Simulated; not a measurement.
**The complex Ca_Al-Bi_N in AlN (P6_3mc) at charge 0**

One charge state (0) of a complex in AlN (P6_3mc), run in a cell of 72 host atoms with 1 Al and 1 N taken out and 1 Ca and 1 Bi put in.

Method: plane-wave PAW DFT, r2SCAN; relaxation and single points of a defect supercell.

Most raw output is cut from this account.

## (1) Starting point

The cell holds 72 atoms: 35 Al, 35 N, 1 Bi and 1 Ca. Its edges and angles: a = 9.320 Å, b = 9.320 Å, c = 9.956 Å, α = 90.0°, β = 90.0°, γ = 120.0°. It derives from AlN (space group P6_3mc). Nearest the centre at fractional (0.333, 0.500, 0.470): Ca34 at 0.94 Å, Bi11 at 0.94 Å, Al9 at 2.37 Å, N40 at 2.37 Å, Al2 at 2.39 Å, N43 at 2.39 Å, N35 at 2.39 Å, Al10 at 2.39 Å.

Structure file:

Known beforehand: the electronic dielectric constant, (4.49, 4.49, 4.72), and the static one, (8.15, 8.15, 9.65), computed on the host (DFPT, PBEsol, on the r2SCAN cell), and a cell off the functional's own equilibrium shifts the ionic part.

The cell's shortest repeat is 9.3 Å.

Spin is on, and the cell's moment is fixed at 1 μB.

## (2) Relaxing the atoms, r2SCAN

Each atom starts 0.05 Å or so off its site in a random direction: a symmetric start keeps its symmetry, and would miss off-centre moves and Jahn–Teller distortions. Forces are taken at one point at (¼, ¼, ¼). The electron count is odd, so at least one spin is unpaired; this run locks the moment at 1 μB.

Input file q0_M1.relax/input.yaml:

```yaml
crystal:
  lattice:
    - [3.10652185, 3.0e-08, 0.0]
    - [-1.55326095, 2.69032682, 0.0]
    - [0.0, 0.0, 4.97823886]
  atoms:
    - { symbol: Al, position: [0.66666667, 0.33333333, 0.49920333] }
    - { symbol: Al, position: [0.33333333, 0.66666667, 0.99920333] }
    - { symbol: "N", position: [0.66666667, 0.33333333, 0.88079667] }
    - { symbol: "N", position: [0.33333333, 0.66666667, 0.38079667] }
  supercell: [3, 3, 2]
  defects:
    - { substitution: { at: 33, symbol: Ca } }
    - { substitution: { at: 10, symbol: Bi } }
basis:
  ecutwfc: 500
  xc_grid: 2
hamiltonian:
  xc: r2scan
  pseudopotentials: { kind: paw, paw: { folder: soft_1 } }
kpoints:
  mp_grid: { grid: [1, 1, 1], shift: [0.25, 0.25, 0.25] }
magnetization:
  spin_polarized: true
  initial_magnetization: 1
  spin_locking: { lock_magnetization: hard }
scf:
  occupations: { method: fixed }
  max_iter: 60
output:
  forces: true
  charged_corrections:
    epsilon: [4.49, 4.49, 4.72]
    static_epsilon: [8.15, 8.15, 9.65]
    defect_position: [0.333333, 0.5, 0.47]
relax:
  f_tol: 0.02
  max_steps: 80
  random_displacement: { amplitude: 0.05, seed: 9305 }
checkpoint:
  write: "../q0_M1.relax.run"
  compress: false
  write_wavefunctions: true
  write_every: 100000
```

On the command line:

```sh
$ dft run input.yaml --threads 4 --pin off --max-ram 7536MiB --backend cpu --events-out ev --progress --plain --runs-dir out
```

Run time: 6.1 min. Hardware: 4 threads of Arm Neoverse V1, shared host; peak memory 2.8 GiB; 24 min of CPU time.

The steps of the relaxation:

```tsv
step	energy less that of the first step (eV)	largest force component (eV/Å)
1	0.0000	25.9480
2	-12.6170	11.4486
3	-20.9776	5.2352
4	-23.4572	2.1433
5	-24.0807	1.4252
6	-24.5540	0.4133
7	-24.6956	0.4475
8	-24.7403	0.2886
9	-24.7541	0.1103
10	-24.7558	0.0447
11	-24.7563	0.0171
```

The atoms that moved most (Å, from the sites as typed, ahead of the random displacement, the mean shift of all atoms taken out):

```tsv
atom	dx	dy	dz	length
Ca34	0.785	0.493	0.543	1.074
Al9	0.057	0.016	-0.798	0.800
N40	-0.010	-0.004	0.646	0.646
Bi11	0.323	0.201	-0.196	0.428
N43	0.017	0.298	-0.147	0.332
Al10	-0.178	0.186	0.202	0.327
N36	0.127	0.065	-0.274	0.309
Al38	0.064	0.035	-0.296	0.305
```

The largest force component ends at 0.0171 eV/Å, within the tolerance of 0.02 eV/Å. The energy fell by 24.76 eV, counted from the randomly displaced start.

The atoms nearest to the centre after the run:

```tsv
atom	distance (Å)
Bi11	0.713
Ca34	2.007
Al2	2.611
N35	2.626
Al10	2.635
N43	2.700
N40	2.975
Al13	3.002
```

## (3) Single point

The relaxed structure is kept and the sampling changed to a 2×2×2 shifted mesh. This run also reports how far each state near the gap is spread, and the spin density at the nuclei.

The sampling is now a 2×2×2 shifted mesh.

Input file q0_M1.point/input.yaml:

```yaml
crystal:
  checkpoint: "../q0_M1.relax.run"
  host: checkpoint
basis:
  ecutwfc: 500
  xc_grid: 2
hamiltonian:
  xc: r2scan
  pseudopotentials: { kind: paw, paw: { folder: soft_1 } }
kpoints:
  mp_grid: { grid: [2, 2, 2], shift: [0.5, 0.5, 0.5] }
magnetization:
  spin_polarized: true
  initial_magnetization: 1
  spin_locking: { lock_magnetization: hard }
scf:
  occupations: { method: fermi_dirac, width: 0.01 }
  max_iter: 60
output:
  forces: true
  eigenvalues: true
  charged_corrections:
    epsilon: [4.49, 4.49, 4.72]
    static_epsilon: [8.15, 8.15, 9.65]
    defect_position: [0.333333, 0.5, 0.47]
  eigenstates: { localisation: true }
  populations: true
  efg: {}
  band_densities: [{ bands: [v1, v1] }, { bands: [c1, c1] }]
  write_density: true
  write_potential: true
  volumetric_format: npy
  elf: true
checkpoint:
  read: "../q0_M1.relax.run"
  write: "../q0_M1.point.run"
  compress: false
  write_wavefunctions: false
  write_every: 100000
```

It took 3.8 min on 4 threads; peak memory 4.8 GiB; 15 min of CPU time.

Under r2SCAN at a 2×2×2 shifted mesh the largest force component on this structure is 0.19 eV/Å, so it isn't at rest in these settings.

States next to the filling edge at the first k-point, on the run's own zero (eigenstates.tsv). The participation number counts the atoms that a state is spread over, of 72; bands count from 0.

```tsv
spin	band	energy (eV)	occupation	participation	largest share on	share
down	146	7.254	1.00	23.7	N35	0.11
down	147	7.397	1.00	11.7	N40	0.24
down	148	7.614	1.00	9.7	N35	0.25
down	149	7.913	1.00	7.0	N43	0.31
down	150	9.194	1.00	7.4	Bi11	0.31
down	151	9.322	1.00	6.5	Bi11	0.34
down	152	10.171	0.00	5.2	Bi11	0.40
down	153	13.070	0.00	29.3	Al10	0.08
down	154	13.209	0.00	27.9	Ca34	0.14
down	155	13.362	0.00	45.1	Ca34	0.05
down	156	13.445	0.00	43.4	Ca34	0.07
up	147	7.353	1.00	16.8	N40	0.17
up	148	7.531	1.00	12.3	N35	0.21
up	149	7.804	1.00	7.8	N43	0.31
up	150	9.017	1.00	6.6	Bi11	0.35
up	151	9.051	1.00	7.4	Bi11	0.32
up	152	9.255	1.00	6.2	Bi11	0.34
up	153	13.062	0.00	29.2	Al10	0.08
up	154	13.185	0.00	26.2	Ca34	0.15
up	155	13.339	0.00	44.6	Ca34	0.06
up	156	13.423	0.00	42.8	Ca34	0.08
up	157	13.513	0.00	49.1	Ca34	0.07
```

Under r2SCAN at the first k-point of a 2×2×2 shifted mesh, the highest filled state is spin down, spread over 6 of 72 atoms, and the lowest empty one, 0.85 eV above it, is spin down, spread over 5 of 72 atoms.

Valence electrons by atom (Löwdin), nearest atoms first, with the excess over far atoms of the same element, which can also hold differences between inequivalent host sites (the log counts sites from 0):

```tsv
atom	distance from the centre (Å)	electrons	excess
Bi11	0.71	15.137	-
Ca34	2.01	8.128	-
Al2	2.61	2.077	0.218
N35	2.63	6.167	0.091
Al10	2.64	2.066	0.208
N43	2.70	6.184	0.108
N40	2.98	6.155	0.080
Al13	3.00	1.880	0.022
```

The largest moments in the atoms' spheres: Bi11 0.16, N35 0.07, N43 0.05, N59 0.04, Ca34 0.04, N51 0.03 μB.

Contact couplings A = (2/3) μ0 ge μB gN μN ρs / (2S h), for each element's most abundant magnetic isotope:

```tsv
atom	isotope	distance from the centre (Å)	contact spin density (e/Å³)	A (MHz)
Bi11	209Bi	0.71	2.76	298.8
Al10	27Al	2.64	0.285	49.2
Al58	27Al	4.00	0.143	24.7
Ca34	43Ca	2.01	0.368	-16.4
N35	14N	2.63	0.333	15.9
N59	14N	3.83	0.286	13.7
Al66	27Al	4.03	0.0551	9.5
N51	14N	3.82	0.186	8.9
N43	14N	2.70	0.171	8.2
Al9	27Al	3.11	-0.0419	-7.2
```

Spin density in the ac plane at fractional y = 0.500, through the centre, with atoms of Al and Bi and N within 0.45 Å of it.

Ten even steps from '0' (-0.01 e/Å³) to '9' (0.13 e/Å³), each cell a mean:
```
00000000000000000000000000
00000000000000000000000000
00000000000000000000000000
00000000000000000000000000
00000000000000000000000000
00000000000000000000000000
00000000000000000000000000
00000000000000000000000000
00000000000000000000000000
00000000111000000000000000
00111000243200000000000000
00133101477410100000000000
00255201279510110010011112
00255212359510220111011112
00134211156310110010000001
00123210133100000000000000
00001100011000000000000000
00000000000000000000000000
00110000000000000000000000
00110000000000000000000000
00000000000000000000000000
00000000000000000000000000
00000000000000000000000000
00000000000000000000000000
```
Columns run along a (9.3 Å), rows up along c (10.0 Å). Atoms in or near the plane, at fractional coordinates: Al at (0.23, 0.17), Bi at (0.27, 0.42), N at (0.44, 0.76), Al at (0.89, 0.25), Al at (0.78, 0.49), N at (0.90, 0.44), Al at (0.78, 0.00), N at (0.77, 0.68).

Electrostatic potential energy in the ac plane at fractional y = 0.500, through the centre, with atoms of Al and Bi and N within 0.45 Å of it. With pseudopotentials it is smooth inside the atoms' cores, unlike the true potential.

Ten even steps from '_' (-24 eV) to '@' (11 eV), each cell a mean:
```
++++**++**--..==##++++**++**++--==**++++++++++----**
##++++**%%++::++%%**++++++##**--++%%##****##++..::**
@@%%%%%%@@%%%%%%@@%%##**##%%%%##%%@@@@%%@@@@%%****@@
@@@@@@@@%%######%%@@@@@@@@%%######%%@@@@@@@@%%####%%
%%@@@@@@##++++++**%%++++####++++++##@@@@@@%%++++++**
####**##**++**++++**..__==**++++==**%%%%%%**++**++++
**::..==**++++++**##==--**##++++++##==::==**++++++++
##--::**%%##****%%@@@@@@@@%%########::__..####****##
@@%%%%@@@@@@@@@@@@@@@@@@%%%%%%%%@@@@**==**@@@@%%%%@@
%%####%%@@@@@@@@@@@@@@%%######%%@@@@%%%%%%%%@@@@@@@@
++==++**%%@@@@@@@@@@@@%%****##%%@@%%**++++**%%@@@@%%
++++++++####==----**%%%%####%%%%@@##++####++**%%%%##
**++++**##--______..**%%@@@@%%******++####++++--..==
%%%%%%%%**..________++%%@@@@##----##**++++****::__--
@@@@@@@@##::________**@@@@@@@@****@@@@%%%%%%%%##++%%
@@@@@@@@@@**::....++%%@@@@@@%%%%%%@@@@@@@@@@%%%%##%%
%%@@@@@@@@@@######@@@@@@@@##++++**%%@@@@@@%%**++++++
**@@@@@@@@%%####%%@@@@@@%%**++**++**%%%%%%##++****++
**++==##%%++++++**%%%%####**++**++****::::**++++**++
##::__==**++##**++##==::==##**++**##++....**##**++**
@@**==**##++++++++##++--**%%%%%%%%@@%%****%%@@%%%%@@
@@%%%%%%%%##++**##%%%%%%@@@@@@@@@@@@%%####%%@@@@@@@@
##++++**%%%%%%%%%%%%####%%@@@@@@@@##++++++**%%@@@@@@
++++**++####**%%%%**==++++##%%%%%%**++##**++##%%%%%%
```
Columns run along a (9.3 Å; values clipped at the 3rd and 97th percentile), rows up along c (10.0 Å). Atoms in or near the plane, at fractional coordinates: Al at (0.23, 0.17), Bi at (0.27, 0.42), N at (0.44, 0.76), Al at (0.89, 0.25), Al at (0.78, 0.49), N at (0.90, 0.44), Al at (0.78, 0.00), N at (0.77, 0.68).

Valence density in the ac plane at fractional y = 0.500, through the centre, with atoms of Al and Bi and N within 0.45 Å of it. It is the smooth field of the valence electrons, not physical close to the nuclei.

Ten steps, logarithmic in the rise over the least value, from '0' (0.1 e/Å³) to '9' (6.8 e/Å³), each cell a mean:
```
41135676531024676531246765
42134676431124676531246776
31013454322223454321135554
11111222234433333210013333
23332112356654211222221112
45554101467764202345432013
57764201356654213567653114
56764211234432113577753113
35543100011221112456642112
23321111100123211234421001
21122223221234321222212222
31123455542233344320024454
43234688864223466531035676
42224799974213566542135776
31013689974212465431124565
10002467653102344310012343
11111344431111122222222111
34432222222332101345543101
56654211245554202467754113
57765200356765312467764213
46654201356664211346543112
34443212234543101233321001
22223333222322222211122222
20024555421123454420034444
```
Columns run along a (9.3 Å), rows up along c (10.0 Å). Atoms in or near the plane, at fractional coordinates: Al at (0.23, 0.17), Bi at (0.27, 0.42), N at (0.44, 0.76), Al at (0.89, 0.25), Al at (0.78, 0.49), N at (0.90, 0.44), Al at (0.78, 0.00), N at (0.77, 0.68).

## (4) A twin run

The first relaxation is repeated from another random start, with a change in its input.

Input file q0_M1.try0/input.yaml:

```yaml
crystal:
  lattice:
    - [9.31956554, 9.0e-08, 0.0]
    - [-4.65978284, 8.07098046, 0.0]
    - [0.0, 0.0, 9.95647772]
  atoms:
    - { symbol: Al, position: [0.22222222, 0.11111111, 0.24960167] }
    - { symbol: Al, position: [0.11111111, 0.22222222, 0.49960167] }
    - { symbol: "N", position: [0.22222222, 0.11111111, 0.44039833] }
    - { symbol: "N", position: [0.11111111, 0.22222222, 0.19039833] }
    - { symbol: Al, position: [0.22222222, 0.11111111, 0.74960167] }
    - { symbol: Al, position: [0.11111111, 0.22222222, 0.99960167] }
    - { symbol: "N", position: [0.22222222, 0.11111111, 0.94039833] }
    - { symbol: "N", position: [0.11111111, 0.22222222, 0.69039833] }
    - { symbol: Al, position: [0.22222222, 0.44444444, 0.24960167] }
    - { symbol: Al, position: [0.11111111, 0.55555556, 0.49960167] }
    - { symbol: Bi, position: [0.22222222, 0.44444444, 0.44039833] }
    - { symbol: "N", position: [0.11111111, 0.55555556, 0.19039833] }
    - { symbol: Al, position: [0.22222222, 0.44444444, 0.74960167] }
    - { symbol: Al, position: [0.11111111, 0.55555556, 0.99960167] }
    - { symbol: "N", position: [0.22222222, 0.44444444, 0.94039833] }
    - { symbol: "N", position: [0.11111111, 0.55555556, 0.69039833] }
    - { symbol: Al, position: [0.22222222, 0.77777778, 0.24960167] }
    - { symbol: Al, position: [0.11111111, 0.88888889, 0.49960167] }
    - { symbol: "N", position: [0.22222222, 0.77777778, 0.44039833] }
    - { symbol: "N", position: [0.11111111, 0.88888889, 0.19039833] }
    - { symbol: Al, position: [0.22222222, 0.77777778, 0.74960167] }
    - { symbol: Al, position: [0.11111111, 0.88888889, 0.99960167] }
    - { symbol: "N", position: [0.22222222, 0.77777778, 0.94039833] }
    - { symbol: "N", position: [0.11111111, 0.88888889, 0.69039833] }
    - { symbol: Al, position: [0.55555556, 0.11111111, 0.24960167] }
    - { symbol: Al, position: [0.44444444, 0.22222222, 0.49960167] }
    - { symbol: "N", position: [0.55555556, 0.11111111, 0.44039833] }
    - { symbol: "N", position: [0.44444444, 0.22222222, 0.19039833] }
    - { symbol: Al, position: [0.55555556, 0.11111111, 0.74960167] }
    - { symbol: Al, position: [0.44444444, 0.22222222, 0.99960167] }
    - { symbol: "N", position: [0.55555556, 0.11111111, 0.94039833] }
    - { symbol: "N", position: [0.44444444, 0.22222222, 0.69039833] }
    - { symbol: Al, position: [0.55555556, 0.44444444, 0.24960167] }
    - { symbol: Ca, position: [0.44444444, 0.55555556, 0.49960167] }
    - { symbol: "N", position: [0.55555556, 0.44444444, 0.44039833] }
    - { symbol: "N", position: [0.44444444, 0.55555556, 0.19039833] }
    - { symbol: Al, position: [0.55555556, 0.44444444, 0.74960167] }
    - { symbol: Al, position: [0.44444444, 0.55555556, 0.99960167] }
    - { symbol: "N", position: [0.55555556, 0.44444444, 0.94039833] }
    - { symbol: "N", position: [0.44444444, 0.55555556, 0.69039833] }
    - { symbol: Al, position: [0.55555556, 0.77777778, 0.24960167] }
    - { symbol: Al, position: [0.44444444, 0.88888889, 0.49960167] }
    - { symbol: "N", position: [0.55555556, 0.77777778, 0.44039833] }
    - { symbol: "N", position: [0.44444444, 0.88888889, 0.19039833] }
    - { symbol: Al, position: [0.55555556, 0.77777778, 0.74960167] }
    - { symbol: Al, position: [0.44444444, 0.88888889, 0.99960167] }
    - { symbol: "N", position: [0.55555556, 0.77777778, 0.94039833] }
    - { symbol: "N", position: [0.44444444, 0.88888889, 0.69039833] }
    - { symbol: Al, position: [0.88888889, 0.11111111, 0.24960167] }
    - { symbol: Al, position: [0.77777778, 0.22222222, 0.49960167] }
    - { symbol: "N", position: [0.88888889, 0.11111111, 0.44039833] }
    - { symbol: "N", position: [0.77777778, 0.22222222, 0.19039833] }
    - { symbol: Al, position: [0.88888889, 0.11111111, 0.74960167] }
    - { symbol: Al, position: [0.77777778, 0.22222222, 0.99960167] }
    - { symbol: "N", position: [0.88888889, 0.11111111, 0.94039833] }
    - { symbol: "N", position: [0.77777778, 0.22222222, 0.69039833] }
    - { symbol: Al, position: [0.88888889, 0.44444444, 0.24960167] }
    - { symbol: Al, position: [0.77777778, 0.55555556, 0.49960167] }
    - { symbol: "N", position: [0.88888889, 0.44444444, 0.44039833] }
    - { symbol: "N", position: [0.77777778, 0.55555556, 0.19039833] }
    - { symbol: Al, position: [0.88888889, 0.44444444, 0.74960167] }
    - { symbol: Al, position: [0.77777778, 0.55555556, 0.99960167] }
    - { symbol: "N", position: [0.88888889, 0.44444444, 0.94039833] }
    - { symbol: "N", position: [0.77777778, 0.55555556, 0.69039833] }
    - { symbol: Al, position: [0.88888889, 0.77777778, 0.24960167] }
    - { symbol: Al, position: [0.77777778, 0.88888889, 0.49960167] }
    - { symbol: "N", position: [0.88888889, 0.77777778, 0.44039833] }
    - { symbol: "N", position: [0.77777778, 0.88888889, 0.19039833] }
    - { symbol: Al, position: [0.88888889, 0.77777778, 0.74960167] }
    - { symbol: Al, position: [0.77777778, 0.88888889, 0.99960167] }
    - { symbol: "N", position: [0.88888889, 0.77777778, 0.94039833] }
    - { symbol: "N", position: [0.77777778, 0.88888889, 0.69039833] }
  host:
    repeats: [3, 3, 2]
    atoms:
      - { symbol: Al, position: [0.66666667, 0.33333333, 0.49920333] }
      - { symbol: Al, position: [0.33333333, 0.66666667, 0.99920333] }
      - { symbol: "N", position: [0.66666667, 0.33333333, 0.88079667] }
      - { symbol: "N", position: [0.33333333, 0.66666667, 0.38079667] }
basis:
  ecutwfc: 500
  xc_grid: 2
hamiltonian:
  xc: r2scan
  pseudopotentials: { kind: paw, paw: { folder: soft_1 } }
kpoints:
  mp_grid: { grid: [1, 1, 1], shift: [0.25, 0.25, 0.25] }
magnetization:
  spin_polarized: true
  initial_magnetization: 1
  spin_locking: { lock_magnetization: hard }
scf:
  occupations: { method: fixed }
  max_iter: 60
output:
  forces: true
  charged_corrections:
    epsilon: [4.49, 4.49, 4.72]
    static_epsilon: [8.15, 8.15, 9.65]
    defect_position: [0.333333, 0.5, 0.47]
relax:
  f_tol: 0.02
  max_steps: 40
  random_displacement: { amplitude: 0.05, seed: 9403 }
  constraints:
    - { sites: [0, 3, 4, 5, 6, 11, 13, 14, 16, 17, 19, 20, 21, 22, 23, 24, 26, 27, 28, 29, 30, 31, 36, 37, 38, 43, 44, 45, 46, 47, 48, 49, 50, 51, 52, 53, 54, 55, 56, 57, 58, 59, 60, 61, 62, 63, 64, 65, 66, 67, 68, 69, 70, 71], fix: xyz }
```

It took 4.6 min on 4 threads; peak memory 2.5 GiB; 18 min of CPU time.

The run converged with other settings, drawn as a test and not checked for convergence; the results below rest on the first set.

What was changed: neighbours alone relax (within 3.6 A).

Its energy stands 2.509 eV above that of the sound run.

From the caveats of place-levels on the r2SCAN run of this state at a 2×2×2 shifted mesh, each cut to its opening words:

- charge 0 (1 μB): the far atoms show a dipole or second moment of the defect's charge, for which the correction takes or leaves out 0.191 eV: further moments aren't read, and [...]
- charge 0 (1 μB): flagged: stability check not made

## (5) What came out

| Property | Result |
| --- | --- |
| charge | 0 |
| total moment | 1.00 μB, locked in the input |
| energy gained in the first finished relaxation of this state as set up | 24.76 eV, from the randomly displaced start |
| largest displacement from the ideal sites | 1.07 Å |
| atoms nearest to the centre | Bi 0.71, Ca 2.01, Al 2.61, N 2.63, Al 2.64, N 2.70 Å |
| highest filled state at the first k-point | spin down, spread over 6 of 72 atoms |
| lowest empty state at the first k-point | 0.85 eV above it, spin down, spread over 5 of 72 atoms |

In words: At charge 0 the cell relaxes by 24.76 eV from its start (a figure that depends in part on that start) in its first finished relaxation; after the last one (r2SCAN) atoms stand up to 1.07 Å from the ideal sites; at the first k-point the highest filled state is spread over 6 of 72 atoms and the lowest empty one lies 0.85 eV above it. place-levels (r2SCAN) holds charge 0 at 1 μB, and puts (+1/0) at 1.70 eV and (0/−1) at 2.76 eV above the valence top, with a gap of 4.88 eV. The energy fell by 24.756 eV from the randomly displaced start; against the sites as typed, Ca34 ends farthest off, by 1.07 Å, once the mean shift is taken out. What this leaves open: r2SCAN makes the gap too small and tends to spread out bound carriers; spin–orbit coupling, which can matter with heavy atoms, is left out; force components of up to 0.19 eV/Å remain in a run at the final settings.

[Logs are printed without paths, hosts, clocks, repeated set-up lines and the standing remarks that a program may print on its own settings, such as how far it seeks lower states.]

[Hosts, paths, dates, database ids (printed as entryN), source tags and the programs' standing remarks are cut or masked in the printed files.]

[A defect's name tells the site on which it was built; relaxed atoms can leave that site.]

[For some hosts the program warned that the k-mesh of the response run may be too coarse for force constants and the static dielectric constant; such warnings are not shown here.]
